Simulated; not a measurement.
## BP (F-43m): modes against uniaxial strain along [001]

Wanted: the shifts of the zone-centre modes of BP (F-43m) with strain.

Program: an electronic-structure code. Level of theory: DFT PBE, scalar-relativistic, plane waves, PAW; PAW set soft_1. Results are calculated unless marked as measured.

## 1. Starting point

The structure is cubic, space group F-43m (No. 216). Conventional cell: a = 4.538 Å, b = 4.538 Å, c = 4.538 Å, α = 90.00°, β = 90.00°, γ = 90.00°. B has 4 P at 1.97 Å nearest. Nearest to P lie 4 B at 1.97 Å. Farther neighbours are not listed.

## 2. Relaxation

Harmonic phonons are second derivatives at a point where the forces vanish, and they are wanted at zero stress, so atoms and cell are relaxed first.

Input file input.yaml:

```yaml
crystal:
  lattice:
    - [0.0, 2.269, 2.269]
    - [2.269, 0.0, 2.269]
    - [2.269, 2.269, 0.0]
  atoms:
    - { symbol: B, position: [0.0, 0.0, 0.0] }
    - { symbol: P, position: [0.75, 0.75, 0.75] }
kpoints:
  mp_grid: { grid: [10, 10, 10] }
hamiltonian:
  xc: pbe
  pseudopotentials: { kind: paw, paw: { folder: soft_1 } }
scf:
  occupations: { method: gaussian, width: 0.02 }
output:
  forces: true
  stress: true
  eigenvalues: true
relax:
  adjacent_minimum: "off"
  f_tol: 0.005
  max_steps: 80
  cell: { stress_tol: 0.05 }
```

On the command line:

```console
dft run input.yaml --threads 4 --pin off --max-ram 10240MiB --backend cpu --events-out ev --progress --plain --runs-dir out
```

Numbers of over 12 decimals in the logs are rounded to 6 here.

What it wrote:

```text
Engine: dft, aarch64-unknown-linux-gnu
Pseudopotentials: kind: paw
Pseudopotential: B, paw, valence charge 3, recommended cutoff 420 eV (normal), soft_1/B.paw
Pseudopotential: P, paw, valence charge 5, recommended cutoff 420 eV (normal), soft_1/P.paw
Functional definition: PBE
  parameter kappa = 0.804
  parameter beta = 0.066725
  exchange = pbe_x(kappa = kappa, mu = beta*pi^2/3)
  correlation = pbe_c(beta = beta)
Crystal: 2 atoms, lattice volume = 23.363 Å³
Basis set: ecut = 420 eV, 459 PW (Γ), exchange–correlation on 48×48×48 points (8 copies of the dense FFT grid, shifted against one another)
Bands: 8, of which v1, the nominal top of the filled ones, is band 4 counted from 1 (3 counted from 0)
Symmetry: 24 space group operations
Space group: F-43m (ITA 216), of the structure as read, at distance tolerance 2.9e-5 Å
k-points: 47 of 1000 (time reversal used)
Non-local potential: B, projectors of the file, l = 0: 2, l = 1: 2, l = 2: 1
Non-local potential: P, projectors of the file, l = 0: 2, l = 1: 2, l = 2: 1
PAW form: soft (Blöchl's): semilocal exchange-correlation on the pseudo side does not see the compensation charge
PAW one-centre angular grid: B, 110 points (default); XC on 64 Gauss nodes
PAW one-centre angular grid: P, 110 points (default); XC on 64 Gauss nodes
Initial density: superposition of atomic densities (chi_scale 0.1, normalization cell, long waves kept (reshape's long-wave potential 0.00 eV rms))
Initial wavefunctions: pseudopotential atomic-orbital guess
Functional: x = pbe(κ = 0.804, μ = 0.219515), c = pbe(β = 0.066725)
SCF iter   1: F=—  HF=-913.156533 eV  |F-HF|=—  |Δ(HF+E_count)|=         —  Δρ=9.14e-2  dr2=2.19e0  ethr=3.10e-3  ⟨swp⟩=6.3  Hψ=3554  notcnv=0
preconditioner: auto → none  [insulator: Δε(μ)=1.935 eV  Ē_g=12.929 eV  σ=0.020 eV  W_gap=1.00  n_scr=0 (ndim 8)  ℏωp=21.7 eV  f_vac=0.000  D(μ)=0.00/eV (n_scr^D=0)  ε∞_Penn≈3.8]
SCF iter   2: F=—  HF=-912.488721 eV  |F-HF|=—  |Δ(HF+E_count)|=   6.68e-1  Δρ=3.03e-2  dr2=1.62e-1  ethr=3.10e-3  ⟨swp⟩=3.0  Hψ=1172  notcnv=0
SCF iter   3: F=—  HF=-912.450750 eV  |F-HF|=—  |Δ(HF+E_count)|=   3.80e-2  Δρ=1.22e-2  dr2=2.22e-2  ethr=2.02e-3  ⟨swp⟩=3.0  Hψ=738  notcnv=0
SCF iter   4: F=—  HF=-912.447429 eV  |F-HF|=—  |Δ(HF+E_count)|=   3.32e-3  Δρ=1.42e-3  dr2=2.27e-4  ethr=2.77e-4  ⟨swp⟩=2.6  Hψ=669  notcnv=0
SCF iter   5: F=—  HF=-912.447502 eV  |F-HF|=—  |Δ(HF+E_count)|=   7.28e-5  Δρ=1.19e-4  dr2=1.85e-6  ethr=2.84e-6  ⟨swp⟩=2.5  Hψ=625  notcnv=0
SCF iter   6: F=—  HF=-912.447502 eV  |F-HF|=—  |Δ(HF+E_count)|=   5.49e-8  Δρ=1.17e-5  dr2=3.90e-8  ethr=1.25e-9  ⟨swp⟩=7.4  Hψ=2306  notcnv=0
SCF iter   7: F=-912.447502 eV  HF=-912.447502 eV  |F-HF|=8.41e-11  |Δ(HF+E_count)|=   6.22e-9  Δρ=1.17e-6  dr2=2.84e-10  ethr=4.88e-10  ⟨swp⟩=2.5  Hψ=1342  notcnv=0
SCF 1 converged in 7 iterations: F = -912.447502 eV  dr2 = 2.84e-10
  greatest PAW one-centre occupation: 0.766 electrons in one spin orbital (limit 2), on the P atom at site 1 (counted from 0), in its partial waves of l = 0
relax step   1: F+E_penalty+E_count = -912.44750164 eV  Δ(F+E_penalty+E_count) = +0.000e0 eV  max|allowed force component| = 3.146e-16 eV/Å  Δτ_max = 0.0000 Å  P = +1.117 GPa  Ω = 23.363 Å³  (7 SCF iters, dr2 threshold 1.00e-7 eV, accepted)
Crystal: 2 atoms, lattice volume = 23.451 Å³
Initial density: handed on by an earlier stage of this run
Initial wavefunctions: those handed on with the density
iter 1 solved again at ethr=1.72e-6 eV; its pass at ethr=3.10e-3 eV (dr2=1.38e-4 eV) is discarded
SCF iter   1: F=—  HF=-912.447947 eV  |F-HF|=—  |Δ(HF+E_count)|=         —  Δρ=6.58e-4  dr2=1.38e-4  ethr=1.72e-6  ⟨swp⟩=1.6  Hψ=3528  notcnv=0
preconditioner: auto → none  [insulator: Δε(μ)=1.244 eV  Ē_g=12.771 eV  σ=0.020 eV  W_gap=1.00  n_scr=0 (ndim 8)  ℏωp=21.7 eV  f_vac=0.000  D(μ)=0.00/eV (n_scr^D=0)  ε∞_Penn≈3.9]
SCF iter   2: F=—  HF=-912.447904 eV  |F-HF|=—  |Δ(HF+E_count)|=   4.35e-5  Δρ=1.55e-4  dr2=6.78e-6  ethr=1.72e-6  ⟨swp⟩=2.2  Hψ=547  notcnv=0
SCF iter   3: F=—  HF=-912.447902 eV  |F-HF|=—  |Δ(HF+E_count)|=   1.70e-6  Δρ=5.45e-5  dr2=8.24e-7  ethr=8.48e-8  ⟨swp⟩=2.0  Hψ=565  notcnv=0
SCF iter   4: F=-912.447902 eV  HF=-912.447902 eV  |F-HF|=1.05e-8  |Δ(HF+E_count)|=   6.10e-8  Δρ=8.84e-6  dr2=1.04e-8  ethr=2.50e-9  ⟨swp⟩=6.7  Hψ=2066  notcnv=0
SCF 2 converged in 4 iterations: F = -912.447902 eV  dr2 = 1.04e-8
  greatest PAW one-centre occupation: 0.765 electrons in one spin orbital (limit 2), on the P atom at site 1 (counted from 0), in its partial waves of l = 0
relax step   2: F+E_penalty+E_count = -912.44790214 eV  Δ(F+E_penalty+E_count) = -4.005e-4 eV  max|allowed force component| = 1.064e-16 eV/Å  Δτ_max = 0.0000 Å  P = +0.497 GPa  Ω = 23.451 Å³  energy of the carried Pulay correction = -3.994e-5 eV  (4 SCF iters, dr2 threshold 2.00e-7 eV, accepted)
Crystal: 2 atoms, lattice volume = 23.521 Å³
iter 1 solved again at ethr=1.11e-6 eV; its pass at ethr=3.10e-3 eV (dr2=8.85e-5 eV) is discarded
SCF iter   1: F=—  HF=-912.448010 eV  |F-HF|=—  |Δ(HF+E_count)|=         —  Δρ=5.27e-4  dr2=8.88e-5  ethr=1.11e-6  ⟨swp⟩=1.6  Hψ=3501  notcnv=0
preconditioner: auto → none  [insulator: Δε(μ)=1.249 eV  Ē_g=12.749 eV  σ=0.020 eV  W_gap=1.00  n_scr=0 (ndim 8)  ℏωp=21.7 eV  f_vac=0.000  D(μ)=0.00/eV (n_scr^D=0)  ε∞_Penn≈3.9]
SCF iter   2: F=—  HF=-912.447982 eV  |F-HF|=—  |Δ(HF+E_count)|=   2.82e-5  Δρ=1.25e-4  dr2=4.48e-6  ethr=1.11e-6  ⟨swp⟩=2.2  Hψ=546  notcnv=0
SCF iter   3: F=—  HF=-912.447981 eV  |F-HF|=—  |Δ(HF+E_count)|=   1.03e-6  Δρ=4.48e-5  dr2=5.55e-7  ethr=5.60e-8  ⟨swp⟩=2.0  Hψ=565  notcnv=0
SCF iter   4: F=-912.447980 eV  HF=-912.447980 eV  |F-HF|=8.38e-9  |Δ(HF+E_count)|=   1.24e-8  Δρ=7.56e-6  dr2=7.69e-9  ethr=2.50e-9  ⟨swp⟩=6.2  Hψ=2008  notcnv=0
SCF 3 converged in 4 iterations: F = -912.447980 eV  dr2 = 7.69e-9
relax step   3: F+E_penalty+E_count = -912.44798050 eV  Δ(F+E_penalty+E_count) = -7.836e-5 eV  max|allowed force component| = 7.401e-17 eV/Å  Δτ_max = 0.0000 Å  P = +0.005 GPa  Ω = 23.521 Å³  energy of the carried Pulay correction = -7.203e-5 eV  (4 SCF iters, dr2 threshold 2.00e-7 eV, accepted)
Initial wavefunctions: pseudopotential atomic-orbital guess (no wavefunctions were taken with the density)
iter 1 solved again at ethr=2.32e-6 eV; its pass at ethr=3.10e-3 eV (dr2=1.85e-4 eV) is discarded
SCF iter   1: F=—  HF=-912.448052 eV  |F-HF|=—  |Δ(HF+E_count)|=         —  Δρ=1.32e-5  dr2=1.25e-8  ethr=2.32e-6  ⟨swp⟩=2.6  Hψ=4645  notcnv=0
eigensolver tolerance schedule: the retry pair's looser diagonalisation over-reported the residual by 14820.29 of it (diagonalisation noise at an unbounded share of the residual, at the tolerance the schedule requests for it); recorded, not acted on — ethr = c·dr2/N_el stays at c = 1.0e-1
preconditioner: auto → none  [insulator: Δε(μ)=1.252 eV  Ē_g=12.749 eV  σ=0.020 eV  W_gap=1.00  n_scr=0 (ndim 8)  ℏωp=21.7 eV  f_vac=0.000  D(μ)=0.00/eV (n_scr^D=0)  ε∞_Penn≈3.9]
SCF iter   2: F=—  HF=-912.448049 eV  |F-HF|=—  |Δ(HF+E_count)|=   2.26e-6  Δρ=6.91e-6  dr2=3.73e-9  ethr=1.56e-10  ⟨swp⟩=3.6  Hψ=746  notcnv=0
SCF iter   3: F=—  HF=-912.448049 eV  |F-HF|=—  |Δ(HF+E_count)|=   7.61e-9  Δρ=2.23e-6  dr2=9.55e-10  ethr=4.66e-11  ⟨swp⟩=2.1  Hψ=551  notcnv=0
SCF iter   4: F=—  HF=-912.448049 eV  |F-HF|=—  |Δ(HF+E_count)|=  3.01e-10  Δρ=3.29e-7  dr2=2.75e-11  ethr=1.19e-11  ⟨swp⟩=2.4  Hψ=579  notcnv=0
SCF iter   5: F=-912.448049 eV  HF=-912.448049 eV  |F-HF|=5.68e-13  |Δ(HF+E_count)|=  4.21e-12  Δρ=6.70e-8  dr2=3.15e-13  ethr=1.00e-12  ⟨swp⟩=6.7  Hψ=1926  notcnv=0
SCF 4 converged in 5 iterations: F = -912.448049 eV  dr2 = 3.15e-13
relax step   4: F+E_penalty+E_count = -912.44804938 eV  Δ(F+E_penalty+E_count) = -6.888e-5 eV  max|allowed force component| = 6.708e-17 eV/Å  Δτ_max = 0.0000 Å  P = +0.010 GPa  Ω = 23.521 Å³  stress off target by 1.00e-2 GPa  SCF on the basis re-selected at this cell (its energy is not comparable with the rows above)  (5 SCF iters)
basis re-selected at this cell: Δ(F+E_penalty+E_count) = -6.888e-5 eV, ΔP = +0.005 GPa vs the last step (what re-selecting the basis moved, of the pressure what is left beyond the Pulay correction that the steps carried, after the strain that the cell walked since its last selection, with what the two solves' SCF thresholds leave and, on support functions, any second-order correction that the steps lacked; it is no m [...]
SCF converged after 5 iterations
Free energy (F): -912.448049 eV
Harris-Foulkes:  -912.448049 eV  (|F-HF|=5.68e-13)
Internal energy: -912.448049 eV  (E = F + TS)
E sigma→0 (E₀):  -912.448049 eV
Fermi energy:    9.778109 eV
--- Per-component energies (eV) ---
  E_band       = 21.495963
  E_kinetic    = 120.319793
  E_local      = -62.056235  (includes V_loc(G=0)·N_el)
  E_nonlocal   = 39.860287
  E_hartree    = 17.239797
  E_xc         = -106.710858
  E_vxc        = -100.939551  (∫ρ·V_xc dr)
  E_paw        = -636.250262  (= ΣΔE_a)
  E_vpaw       = -10.167932  (= ΣTr[D̂ρ^β])
  E_aug_tail   = 0.000006  (compensation charges beyond the density's cutoff)
  E_ewald      = -284.850577
  E_smearing   = -0.000000  (= −TS)
  E_closure    = 0.000000  (closes the sum)
  Σ components = -912.448049   (vs F -912.448049, Δ=0.00e0)
--- Forces (eV/Å), atoms counted from 1 ---
  atom   1  B      0.00000000     0.00000000     0.00000000
  atom   2  P      0.00000000     0.00000000    -0.00000000
  max |Σ_I F_I| component: 1.62e-16 eV/Å
--- Stress (GPa, compression-positive) ---
        0.010050       0.000000       0.000000
        0.000000       0.010050       0.000000
        0.000000       0.000000       0.010050
  P = ⅓ Tr σ = 0.0100 GPa (0.100 kbar)
--- Band table (eV; the first three rows and the last of 47) ---
  k-point 0: bands = ["-6.2442", "9.1520", "9.1520", "9.1520", "12.5464", "12.5464", "12.5464", "16.4194"]
  k-point 1: bands = ["-6.0651", "7.8569", "8.8597", "8.8597", "12.9505", "12.9505", "12.9725", "16.9478"]
  k-point 2: bands = ["-5.5347", "5.5265", "8.3041", "8.3041", "13.1548", "13.6649", "13.6649", "18.1401"]
  k-point 46: bands = ["-1.1861", "1.0575", "3.6631", "3.8334", "13.7537", "14.5434", "17.3400", "17.7830"]
--- Relaxed structure (3 steps of the walk, 3 accepted, 1 SCFs on fresh bases) ---
  F+E_penalty+E_count = -912.44804938 eV   max|allowed force component| = 6.708e-17 eV/Å   (the final SCF, on the basis selected at the relaxed cell)
  cell:  # Å, volume = 23.5213 Å³
    - [0, 2.274105, 2.274105]
    - [2.274105, 0, 2.274105]
    - [2.274105, 2.274105, 0]
  atoms:
    - { symbol: B, position: [0, 0, 0] }
    - { symbol: P, position: [0.750000, 0.750000, 0.750000] }
```

Wall time 1.4 s (4 threads of Arm Neoverse V2, shared host); peak memory 0.28 GiB; 4.8 s of CPU time.

The steps of the relaxation:

```csv
step,energy less that of the first step (eV),largest force component (eV/Å),pressure (GPa),volume (Å³)
1,0.0000,0.0000,1.12,23.36
2,-0.0004,0.0000,0.50,23.45
3,-0.0005,0.0000,0.01,23.52
4*,-0.0005,0.0000,0.01,23.52
```

Relaxation steps marked * repeat the geometry before them on a plane-wave basis chosen anew for their cell, so energy and pressure can jump there.

The run keeps the 24 symmetry operations that it works with, so distortions that break them were not tested.

```csv
"conventional cell, symmetrised",before,after,change
a (Å),4.538,4.548,+0.2 %
b (Å),4.538,4.548,+0.2 %
c (Å),4.538,4.548,+0.2 %
volume (Å³/atom),11.68,11.76,+0.7 %
```

Final coordinates:

```xyz
2
Lattice="0.0000 2.2741 2.2741 2.2741 0.0000 2.2741 2.2741 2.2741 0.0000" Properties=species:S:1:pos:R:3 pbc="T T T"
B     0.0000    0.0000    0.0000
P     3.4112    3.4112    3.4112
```

Numbers from this step:

```yaml
pressure: 0.01005 GPa
gap_on_the_k_mesh: 1.252 eV
volume_per_atom: 11.76 Å³
```

In this step the volume went from 11.68 to 11.76 Å³/atom.

## 3. Tight relaxation

Phonons need small forces and stress, so the relaxation is finished with tight tolerances on 12×12×12 k points.

input.yaml, the sections that differ from step 2:

```yaml
crystal:
  lattice:
    - [0.0, 2.2741054671, 2.2741054671]
    - [2.2741054671, 0.0, 2.2741054671]
    - [2.2741054671, 2.2741054671, 0.0]
  atoms:
    - { symbol: B, position: [0.0, 0.0, 0.0] }
    - { symbol: P, position: [0.75, 0.75, 0.75] }
kpoints:
  mp_grid: { grid: [12, 12, 12] }
scf:
  occupations: { method: fixed }
relax:
  adjacent_minimum: "off"
  f_tol: 0.001
  max_steps: 60
  cell: { stress_tol: 0.01 }
# hamiltonian, output: as in step 2
```

What it wrote:

```text
[...]
Crystal: 2 atoms, lattice volume = 23.521 Å³
Basis set: ecut = 420 eV, 459 PW (Γ), exchange–correlation on 48×48×48 points (8 copies of the dense FFT grid, shifted against one another)
Bands: 8, of which v1, the nominal top of the filled ones, is band 4 counted from 1 (3 counted from 0)
Symmetry: 24 space group operations
[...]
k-points: 72 of 1728 (time reversal used)
[...]
P = ⅓ Tr σ = 0.0079 GPa (0.079 kbar)
--- Band table (eV; the first three rows and the last of 72) ---
[...]
--- Relaxed structure (1 steps of the walk, 1 accepted, 1 SCFs on fresh bases) ---
[...]
cell:  # Å, volume = 23.5213 Å³
    - [0.0, 2.2741054671, 2.2741054671]
    - [2.2741054671, 0.0, 2.2741054671]
    - [2.2741054671, 2.2741054671, 0.0]
  atoms:
    - { symbol: B, position: [0.0, 0.0, 0.0] }
    - { symbol: P, position: [0.75, 0.75, 0.75] }
[key lines of the parts left out:]
SCF converged after 5 iterations
Free energy (F): -912.448315 eV
Fermi energy:    9.151896 eV
```

Elapsed: 1.1 s, on 4 threads; peak memory 0.28 GiB; 3.7 s of CPU time.

Little changed from the start: no atom moved by 0.005 Å and no cell edge by 0.1 %.

Numbers from this step:

* pressure: 0.007948 GPa
* gap on the k-mesh: 1.249 eV

The forces vanish by symmetry and the pressure is 0.008 GPa, within the tolerances set. The cell now holds 11.76 Å³/atom.

[end of part 1 of 3]

[Logs are printed without paths, hosts, clocks, repeated set-up lines and the standing remarks that a program may print on its own settings, such as how far it seeks lower states.]

[Hosts, paths, dates, database ids (printed as entryN), source tags and the programs' standing remarks are cut or masked in the printed files.]
